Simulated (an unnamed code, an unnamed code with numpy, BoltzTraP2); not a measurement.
**RbLuSe2: polar coupling, polarons and model mobilities**

Estimate the carrier mobilities of RbLuSe2 from masses, dielectric constants, phonons and deformation potentials. The cell was relaxed beforehand at this level; its volume lies 2.1 % under that of the starting entry.

Calculated with the unnamed code; DFT PBEsol, scalar-relativistic, plane waves, PAW.

## Step 1: The starting structure

It takes space group R-3m (No. 166, trigonal). Conventional cell: a = 4.092 Å, b = 4.092 Å, c = 23.535 Å, α = 90.00°, β = 90.00°, γ = 120.00°. Nearest to Rb lie 6 Se at 3.37 Å. Nearest to Lu lie 6 Se at 2.81 Å. Se has 3 Lu at 2.81 Å and 3 Rb at 3.37 Å nearest. Farther neighbours and most contacts between anions are not listed.

## Step 2: Tighter thresholds

The runs that follow take small differences, which need a base closer to rest than an ordinary relaxation gives.

input.yaml reads:

```yaml
crystal:
  lattice:
    - [2.0460003105, 1.18125883, 7.8448773578]
    - [-2.0460003105, 1.18125883, 7.8448773578]
    - [0.0, -2.3625176601, 7.8448773578]
  atoms:
    - { symbol: Rb, position: [1.0, 0.0, 0.0] }
    - { symbol: Lu, position: [0.5, 0.5, 0.5] }
    - { symbol: Se, position: [0.2314318572, 0.2314318572, 0.2314318572] }
    - { symbol: Se, position: [0.7685681428, 0.7685681428, 0.7685681428] }
kpoints:
  mp_grid: { grid: [9, 9, 9] }
hamiltonian:
  xc: pbesol
scf:
  occupations: { method: fixed }
output:
  forces: true
  stress: true
  eigenvalues: true
relax:
  adjacent_minimum: "off"
  f_tol: 0.001
  max_steps: 60
  cell: { stress_tol: 0.01 }
```

The run is started by

```bash
$ dft run input.yaml --threads 2 --pin off --max-ram 5120MiB --backend cpu --events-out ev --progress --plain --runs-dir out
```

Numbers of over 12 decimals in the logs are rounded to 6 here.

Log:

```text
[...]
cell:  # Å, volume = 113.7706 Å³
    - [2.045901, 1.181202, 7.846396]
    - [-2.045901, 1.181202, 7.846396]
    - [0, -2.362403, 7.846396]
  atoms:
    - { symbol: Rb, position: [1.0, 0.0, 0.0] }
    - { symbol: Lu, position: [0.500000, 0.500000, 0.500000] }
    - { symbol: Se, position: [0.231432, 0.231432, 0.231432] }
    - { symbol: Se, position: [0.768568, 0.768568, 0.768568] }
[key lines of the parts left out:]
SCF converged after 8 iterations
Free energy (F): -28683.634750 eV
Fermi energy:    8.160536 eV
P = ⅓ Tr σ = -0.0010 GPa (-0.010 kbar)
```

Run time: 23 s. Hardware: 2 threads of Intel Xeon 6975P-C (Granite Rapids), shared host; peak memory 0.68 GiB.

Little changed from the start: no atom moved by 0.005 Å and no cell edge by 0.1 %.

Numbers from this step:

```
free energy                         : -28683.6348 eV
pressure                            : -0.001036 GPa
energy per atom                     : -7170.9087 eV
volume per atom                     : 28.44 Å³
VBM k                               : 0, 0, 0
CBM k                               : 0.1111, -0.4444, -0.4444
gap on the ground-state mesh        : 1.787 eV
direct gap on the ground-state mesh : 2.533 eV
```

## Step 3: Effective masses

The curvature is taken from levels at small steps around each extremum, in 13 directions and at two step lengths.

input.yaml reads:

```yaml
crystal:
  lattice:
    - [2.0459011606, 1.1812015858, 7.8463961789]
    - [-2.0459011606, 1.1812015858, 7.8463961789]
    - [0.0, -2.3624031717, 7.8463961789]
  atoms:
    - { symbol: Rb, position: [1.0, 0.0, 0.0] }
    - { symbol: Lu, position: [0.5, 0.5, 0.5] }
    - { symbol: Se, position: [0.2314318767, 0.2314318767, 0.2314318767] }
    - { symbol: Se, position: [0.7685681233, 0.7685681233, 0.7685681233] }
kpoints:
  mp_grid: { grid: [9, 9, 9] }
hamiltonian:
  xc: pbesol
scf:
  occupations: { method: gaussian, width: 0.01 }
  n_extra_bands: 10
output:
  eigenvalues: true
  eigenstates:
    kpoints:
      - [0.0, -0.5, -0.5]
      - [0.002604922, -0.502604922, -0.5]
      - [0.001503953, -0.498496047, -0.503007905]
      - [0.009990342, -0.490009658, -0.490009658]
      - [0.002905413, -0.500778503, -0.50212691]
      - [0.000778503, -0.502905413, -0.49787309]
      - [0.008906197, -0.49477772, -0.492935761]
      - [-0.00522228, -0.508906197, -0.507064239]
      [... 151 more points cut here ...]
checkpoint:
  read: start.run
  write: ck
  compress: false
  write_wavefunctions: false
  write_every: 100000
```

Log:

```text
Warning: checkpoint.read: basis.xc_grid differs: saved 2, current 1 (points along each axis for each point of the dense box; where the key is left out runs that use forces, runs that use the stress, dielectric runs by a finite field, finite-displacement phonons, runs of phonons.displacement_patterns under a GGA or a meta-GGA, phonons by method: dfpt, dielectric runs by the response, runs on support functions, runs on [...]
[...]
--- Band table (eV; the first three rows and the last of 85) ---
  k-point 0: bands = [... 29 lower, 6.4201, 7.7753, 8.1605, 8.1605, 10.6933, 11.1741, 11.3299, 11.3299, ... 6 higher]
  k-point 1: bands = [... 29 lower, 6.4570, 7.4491, 7.7931, 7.9681, 11.0051, 11.1322, 11.6069, 11.8148, ... 6 higher]
  k-point 2: bands = [... 29 lower, 6.4214, 6.5413, 7.5868, 7.6611, 10.7841, 11.6138, 12.1613, 12.5219, ... 6 higher]
  k-point 84: bands = [... 29 lower, 6.4921, 7.2461, 7.5295, 7.8923, 11.0310, 11.6292, 11.7001, 12.2287, ... 6 higher]
[key lines of the parts left out:]
SCF converged after 2 iterations
Free energy (F): -28683.634758 eV
Fermi energy:    9.053767 eV
```

It took 14 s on 2 threads; peak memory 0.68 GiB; 27 s of CPU time.

Numbers from this step:

```
gap                             : 1.759 eV
least direct gap at the extrema : 2.533 eV
```

Principal masses from central differences at 0.008 and 0.03 1/Å; none where several bands meet, where no mass tensor could be fitted or where the gap at the point is too small for a parabola. Band extrema:

```tsv
band	point	k1	k2	k3	valleys in the zone	degeneracy	E - E_VBM (eV)	direct gap there (eV)	m1 (m_e)	m2 (m_e)	m3 (m_e)	DOS mass of one valley (m_e)	conductivity mass (m_e)	non-parabolicity (1/eV)
conduction	F	0	-0.5	-0.5	3	1	1.759	2.701	0.251	0.477	1.8	0.6	0.453	-
conduction	Γ	0	0	0	1	1	2.533	2.533	0.188	0.314	0.314	0.264	0.257	-
valence	Γ	0	0	0	1	2	0	2.533	-	-	-	-	-	-
```

The refined gap is 1.759 eV, 28 meV under the value on the ground-state mesh, which misses an extremum. Spin–orbit coupling is left out, and with these heavy atoms it can move the edges and change the masses.

## Step 4: Deformation potentials

Levels of different cells share no zero. Differences between bands need none; single edges are taken against a deep semicore band.

This step: DFT PBEsol, scalar-relativistic, plane waves, PAW (unnamed code with numpy post-processing).

Numbers from this step:

| Property | Result |
| --- | --- |
| modulus for uniform scaling (Voigt) | 40.8 GPa |
| conduction volume potential | 4.452 eV, from the deepest semicore band |
| valence volume potential | 1.492 eV, from the deepest semicore band |
| longitudinal constants | 78.5, 78.5, 75.2 GPa, along x, y and z of the run's Cartesian frame, ions relaxed |
| effective acoustic potentials | 4.23, 2.39 eV, electrons and holes, as the scattering model takes them: the volume part, with a shear part where a uniaxial potential or b and d were obtained; below cubic symmetry the r.m.s. over the strain directions that were run, each counted once |
| bulk modulus | 40.8 GPa |
| volume deformation potential of the gap | 2.96 eV, dE_gap/dlnV |
| pressure coefficient of the gap | -72.3 meV/GPa |

Central differences at +-0.005; hydro per unit volume strain; mean over a degenerate set; potential at the nuclei: smooth potential under a Gaussian of 0.2 Å, mean over atoms; neither reference gives absolute potentials. Deformation, by row:

```tsv
strain	band	point	kx (Å⁻¹)	ky (Å⁻¹)	kz (Å⁻¹)	dE/d(strain), from the electrostatic potential at the nuclei (eV)	the same from the deepest semicore band (eV)	lowest branch less the mean (eV)	highest branch less the mean (eV)
hydro	conduction	F	0.768	0.443	-0.267	-	4.452	-	-
hydro	valence	Γ	0	0	0	-	1.492	0	0
xx	conduction	F	0.768	0.443	-0.267	-	5.709	-	-
xx	conduction	F	0	-0.887	-0.267	-	4.924	-	-
xx	valence	Γ	0	0	0	-	1.116	-2.283	2.283
zz	conduction	F	0.768	0.443	-0.267	-	2.452	-	-
zz	valence	Γ	0	0	0	-	2.227	0	0
```

One per cent more volume, by uniform scaling, moves the gap of 1.76 eV by +30 meV.

## Step 5: Linear response at Γ

The response to fields and displacements at Γ gives ε∞, the Born charges and the optical modes.

This step: DFT PBEsol, scalar-relativistic, plane waves, PAW (unnamed code).

input.yaml, the sections that differ from step 3:

```yaml
scf:
  occupations: { method: fixed }
output:
  eigenvalues: true
phonons:
  method: dfpt
  dielectric: true
  rigid_motions: translations
# crystal, kpoints, hamiltonian: as in step 3
# checkpoint: removed
```

Log:

```text
[...]
Crystal: 4 atoms, lattice volume = 113.771 Å³
Basis set: ecut = 420 eV, 2241 PW (Γ), exchange–correlation on 120×120×120 points (8 copies of the dense FFT grid, shifted against one another)
Bands: 40, of which v1, the nominal top of the filled ones, is band 33 counted from 1 (32 counted from 0)
Symmetry: 12 space group operations
k-points: 205 of 729 (irreducible under 2 space group operations, time reversal used)
[...]
optical modes at Γ + LO–TO along q̂ = [1.0000, 0.0000, 0.0000]:
      ω (cm⁻¹)  modes    IR ((D/Å)²/amu)
[...]
optical modes at Γ + LO–TO along q̂ = [0.0000, 1.0000, 0.0000]:
      ω (cm⁻¹)  modes    IR ((D/Å)²/amu)
[...]
optical modes at Γ + LO–TO along q̂ = [0.0000, 0.0000, 1.0000]:
      ω (cm⁻¹)  modes    IR ((D/Å)²/amu)
[...]
126.17      1             0.6547
        129.89      2             0.0000
        167.29      1             0.0000
        196.83      1             2.6706
[key lines of the parts left out:]
SCF converged after 11 iterations
Free energy (F): -28683.634750 eV
Fermi energy:    8.160537 eV
```

Run time: 13 min. Hardware: 2 threads; peak memory 3.5 GiB; 25 min of CPU time.

Numbers from this step:

- CBM k: 0.4444, 0.4444, -0.1111
- point group: -3m

ε∞:

```
6.30 0.00 0.00
0.00 6.30 0.00
0.00 0.00 4.80
```

ε₀ (ions relaxed, fixed cell):

```
14.66  0.00  0.00
 0.00 14.66  0.00
 0.00  0.00  8.42
```

Born charge (rows field, columns displacement) (e), principal values of the symmetric part by kind of site:

```tsv
atom	atoms with these values	low	middle	high	mean
Rb1	1	1.01	1.01	1.97	1.33
Lu2	1	1.66	4.31	4.31	3.43
Se3	2	-2.66	-2.66	-1.81	-2.38
```

In full for Lu2:

```
4.31 0.00 0.00
0.00 4.31 0.00
0.00 0.00 1.66
```

Transverse modes. Infrared lines, with heights relative to the strongest:

```tsv
position (cm⁻¹)	label	IR intensity ((D/A)^2/amu), degenerate modes summed, relative
68	Eu	0.0
108	A2u	12
124	Eu	100
130	Eg	0.0
167	A1g	0.0
173	A2u	13
```

No LO-TO term; unit eigenvectors of the mass-weighted matrix. Modes at Γ, with each element's share of the kinetic energy:

```tsv
mode	frequency (cm⁻¹)	symmetry	Rb %	Lu %	Se %
1	0.0	-	20	42	38
2	0.0	-	20	42	38
3	0.0	-	20	42	38
4	68.1	Eu	76	22	2
5	68.1	Eu	76	22	2
6	108.4	A2u	79	7	14
7	124.2	Eu	4	36	60
8	124.2	Eu	4	36	60
9	129.9	Eg	0	0	100
10	129.9	Eg	0	0	100
11	167.3	A1g	0	0	100
12	173.0	A2u	1	51	49
```

Displacements in mode 5 (68.1 cm⁻¹), the largest set to 1:
```
Rb1  0.00  1.00  0.00
Lu2  0.00 -0.38  0.00
Se3  0.00 -0.13  0.00
Se4  0.00 -0.13  0.00
```

Displacements in mode 6 (108.4 cm⁻¹), the largest set to 1:
```
Rb1  0.00  0.00  1.00
Lu2  0.00  0.00 -0.21
Se3  0.00  0.00 -0.31
Se4  0.00  0.00 -0.31
```

The ions raise the dielectric constant from 5.80 to 12.6, as means over the axes. At Γ itself the modes leave out the LO-TO term; with it the longitudinal polar modes lie above their transverse partners.

## Step 6: Models fed with these numbers

The masses and dielectric data now enter closed formulas: Feynman's polaron for polar coupling, and, with the potentials and the stiffness, relaxation times for acoustic, polar and impurity scattering.

This step: DFT PBEsol, scalar-relativistic, plane waves, PAW (unnamed code with numpy post-processing).

Numbers from this step:

- electron hydrogenic level: 38.9 meV, effective-mass donor or acceptor, conductivity mass and static constant
- electron bohr radius: 14.7 Å
- hole hydrogenic level: 53.4 meV, effective-mass donor or acceptor, conductivity mass and static constant
- hole bohr radius: 10.7 Å
- Fröhlich estimate of the gap shift: -85.7 meV, zero-point, weak-coupling estimate
- Wannier exciton binding: 106, 22.5 meV, with eps_inf and with eps_static

Parabolic valleys; elastic rates added, polar scattering with in-scattering (Rode's ladder). Electrons at 300 K, model:

```tsv
n = N_ionised (cm^-3)	mobility (cm²/Vs)	|S| (uV/K)	conductivity (S/cm)	power factor (uW/cm K²)
1.00e15	49.3	1113	0.0079	0.00979
1.00e16	49.2	915	0.0788	0.066
1.00e17	48.3	719	0.773	0.399
1.00e18	45.1	527	7.22	2.01
1.00e19	40.6	337	65	7.41
1.00e20	40.7	157	653	16.1
```

Parabolic valleys; elastic rates added, polar scattering with in-scattering (Rode's ladder). Holes at 300 K, model:

```tsv
n = N_ionised (cm^-3)	mobility (cm²/Vs)	|S| (uV/K)	conductivity (S/cm)	power factor (uW/cm K²)
1.00e15	32.5	1113	0.0052	0.00644
1.00e16	32.4	915	0.0519	0.0434
1.00e17	31.9	718	0.511	0.263
1.00e18	30	526	4.8	1.33
1.00e19	26.9	337	43.2	4.91
1.00e20	26.9	158	430	10.8
```

Isotropic Froehlich model, one effective LO mode; binding, v, w, mass and radius near 0 K, while the mobility takes v and w at 300 K. Polarons, by row:

```tsv
carrier	Froehlich alpha	alpha hw (meV)	Feynman binding energy (meV)	v	w	model mass v²/w² (band masses)	radius (Å)	Hellwarth mobility at 300 K (cm²/Vs)
electron	1.76	40.1	41.3	3.16	2.71	1.36	31.5	35.7
hole	2	45.6	47.1	3.2	2.67	1.43	25.8	21.8
```

300 K, model. Mobility against carriers; values in cm²/Vs:

```tsv
carriers (cm^-3)	electron, mobility	hole, mobility
1.0e15	49.3	32.5
1.0e16	49.2	32.4
1.0e17	48.3	31.9
1.0e18	45.1	30
1.0e19	40.6	26.9
1.0e20	40.7	26.9
```

Models at n = N_ionised = 1e16 cm^-3; no intervalley or optical deformation scattering. The electron mobility by temperature; values in cm²/Vs:

```tsv
temperature (K)	Hellwarth polaron	acoustic	polar optical	impurity	total
100	131	6520	420	14900	358
150	67.9	3550	144	24000	134
200	49.4	2310	84.9	34100	80.7
300	35.7	1260	51.6	56400	49.2
400	29.8	815	40.8	81100	38.4
500	26.4	583	35.3	1.1e5	32.7
700	22.3	352	29.3	1.7e5	26.3
```

Models at n = N_ionised = 1e16 cm^-3; no intervalley or optical deformation scattering. Table of hole mobility by temperature; values in cm²/Vs:

```tsv
temperature (K)	Hellwarth polaron	acoustic	polar optical	impurity	total
100	78.7	10100	269	11800	242
150	41.1	5520	92.6	19200	88.8
200	30	3580	54.4	27300	53
300	21.8	1950	33.1	45200	32.4
400	18.3	1270	26.2	65200	25.5
500	16.3	907	22.6	86800	21.9
700	13.8	547	18.7	1.3e5	17.9
```

Formulas: α = (e²/4πε₀ħ)(1/ε∞ − 1/ε₀)√(m/2ħω) with the density-of-states mass of one valley; Feynman's variational v and w at temperature (Ōsaka), with Hellwarth's mobility on the conductivity mass; acoustic rate ∝ D² kT g(E)/C; Brooks–Herring impurities; elastic rates added at each energy, and the polar term solved with its in-scattering on Rode's ladder of energies E ± ħω; hydrogenic level 13.6 eV · m/ε₀² on the conductivity mass. The relaxation-time rows were computed again from the same inputs, since a first pass had left out the in-scattering and read low.

The models took:

| Property | Result |
| --- | --- |
| masses from | DFT PBEsol, scalar-relativistic, plane waves, PAW  |
| coupling from | DFT PBEsol, scalar-relativistic, plane waves, PAW  |
| ε∞ | 5.801  |
| ε static | 12.58  |
| LO energy | 22.84 meV, effective (Hellwarth-Biaggio B) |
| longitudinal modulus | 77.4 GPa |
| potential reference | deepest semicore band  |
| electron DOS mass | 0.6 m_e, one valley and band |
| electron conductivity mass | 0.453 m_e |
| electron valleys or bands | 3  |
| electron deformation potential | 4.23 eV (0.5 at least) |
| hole DOS mass | 0.775 m_e, one valley and band |
| hole conductivity mass | 0.622 m_e |
| hole valleys or bands | 2  |
| hole deformation potential | 2.39 eV (0.5 at least) |

## Step 7: Summary of results

```yaml
electron_polaron: α = 1.76, binding 41.3 meV, Hellwarth mobility (polar modes) 35.7 cm²/Vs at 300 K
hole_polaron: α = 2, binding 47.1 meV, Hellwarth mobility (polar modes) 21.8 cm²/Vs at 300 K
electron_mobility_model_300_k_1e17_cm_minus3: 48.3 cm²/Vs
hole_mobility_model_300_k_1e17_cm_minus3: 31.9 cm²/Vs
electron_hydrogenic_level: 38.9 meV, effective-mass donor or acceptor, conductivity mass and static constant
electron_bohr_radius: 14.7 Å
hole_hydrogenic_level: 53.4 meV, effective-mass donor or acceptor, conductivity mass and static constant
hole_bohr_radius: 10.7 Å
froehlich_estimate_of_the_gap_shift: -85.7 meV, zero-point, weak-coupling estimate
wannier_exciton_binding: 106, 22.5 meV, with eps_inf and with eps_static
```

The relaxation-time mobilities include in-scattering, computed again from the inputs after a first pass without it. Both carriers couple with intermediate strength, and form large polarons of raised mass. The continuum model cannot tell whether a carrier traps itself on a few atoms, as holes do in many halides and oxides. Two models stand side by side: the polaron model dresses the carrier and counts polar modes alone, while the relaxation-time model keeps the bare mass and adds acoustic and impurity scattering, so their mobilities need not agree. Hellwarth's formula also reads low where kT is well under the phonon energy, by about 3kT/2ħω. For electrons at 300 K and 1e16 cm⁻³ the polar optical scattering limits the model's mobility. For holes at 300 K and 1e16 cm⁻³ the polar optical scattering limits the model's mobility. The masses differ strongly by direction, which one averaged mobility hides. These are closed-form models on parabolic, isotropic bands, good for trends. They leave out intervalley, optical deformation and piezoelectric scattering, so where polar coupling is weak the mobilities can be several times too high, for holes up to ten times. Semilocal functionals usually give gaps that are too small, and light masses that are too light along with them. Spin–orbit coupling is left out, which can shift and split bands of the heavier elements.

[Launcher and loader lines and one remark on files are left out of these logs.]

[Logs are printed without paths, hosts, clocks, repeated set-up lines and the standing remarks that a program may print on its own settings, such as how far it seeks lower states.]

[Hosts, paths, dates, database ids (printed as entryN), source tags and the programs' standing remarks are cut or masked in the printed files.]
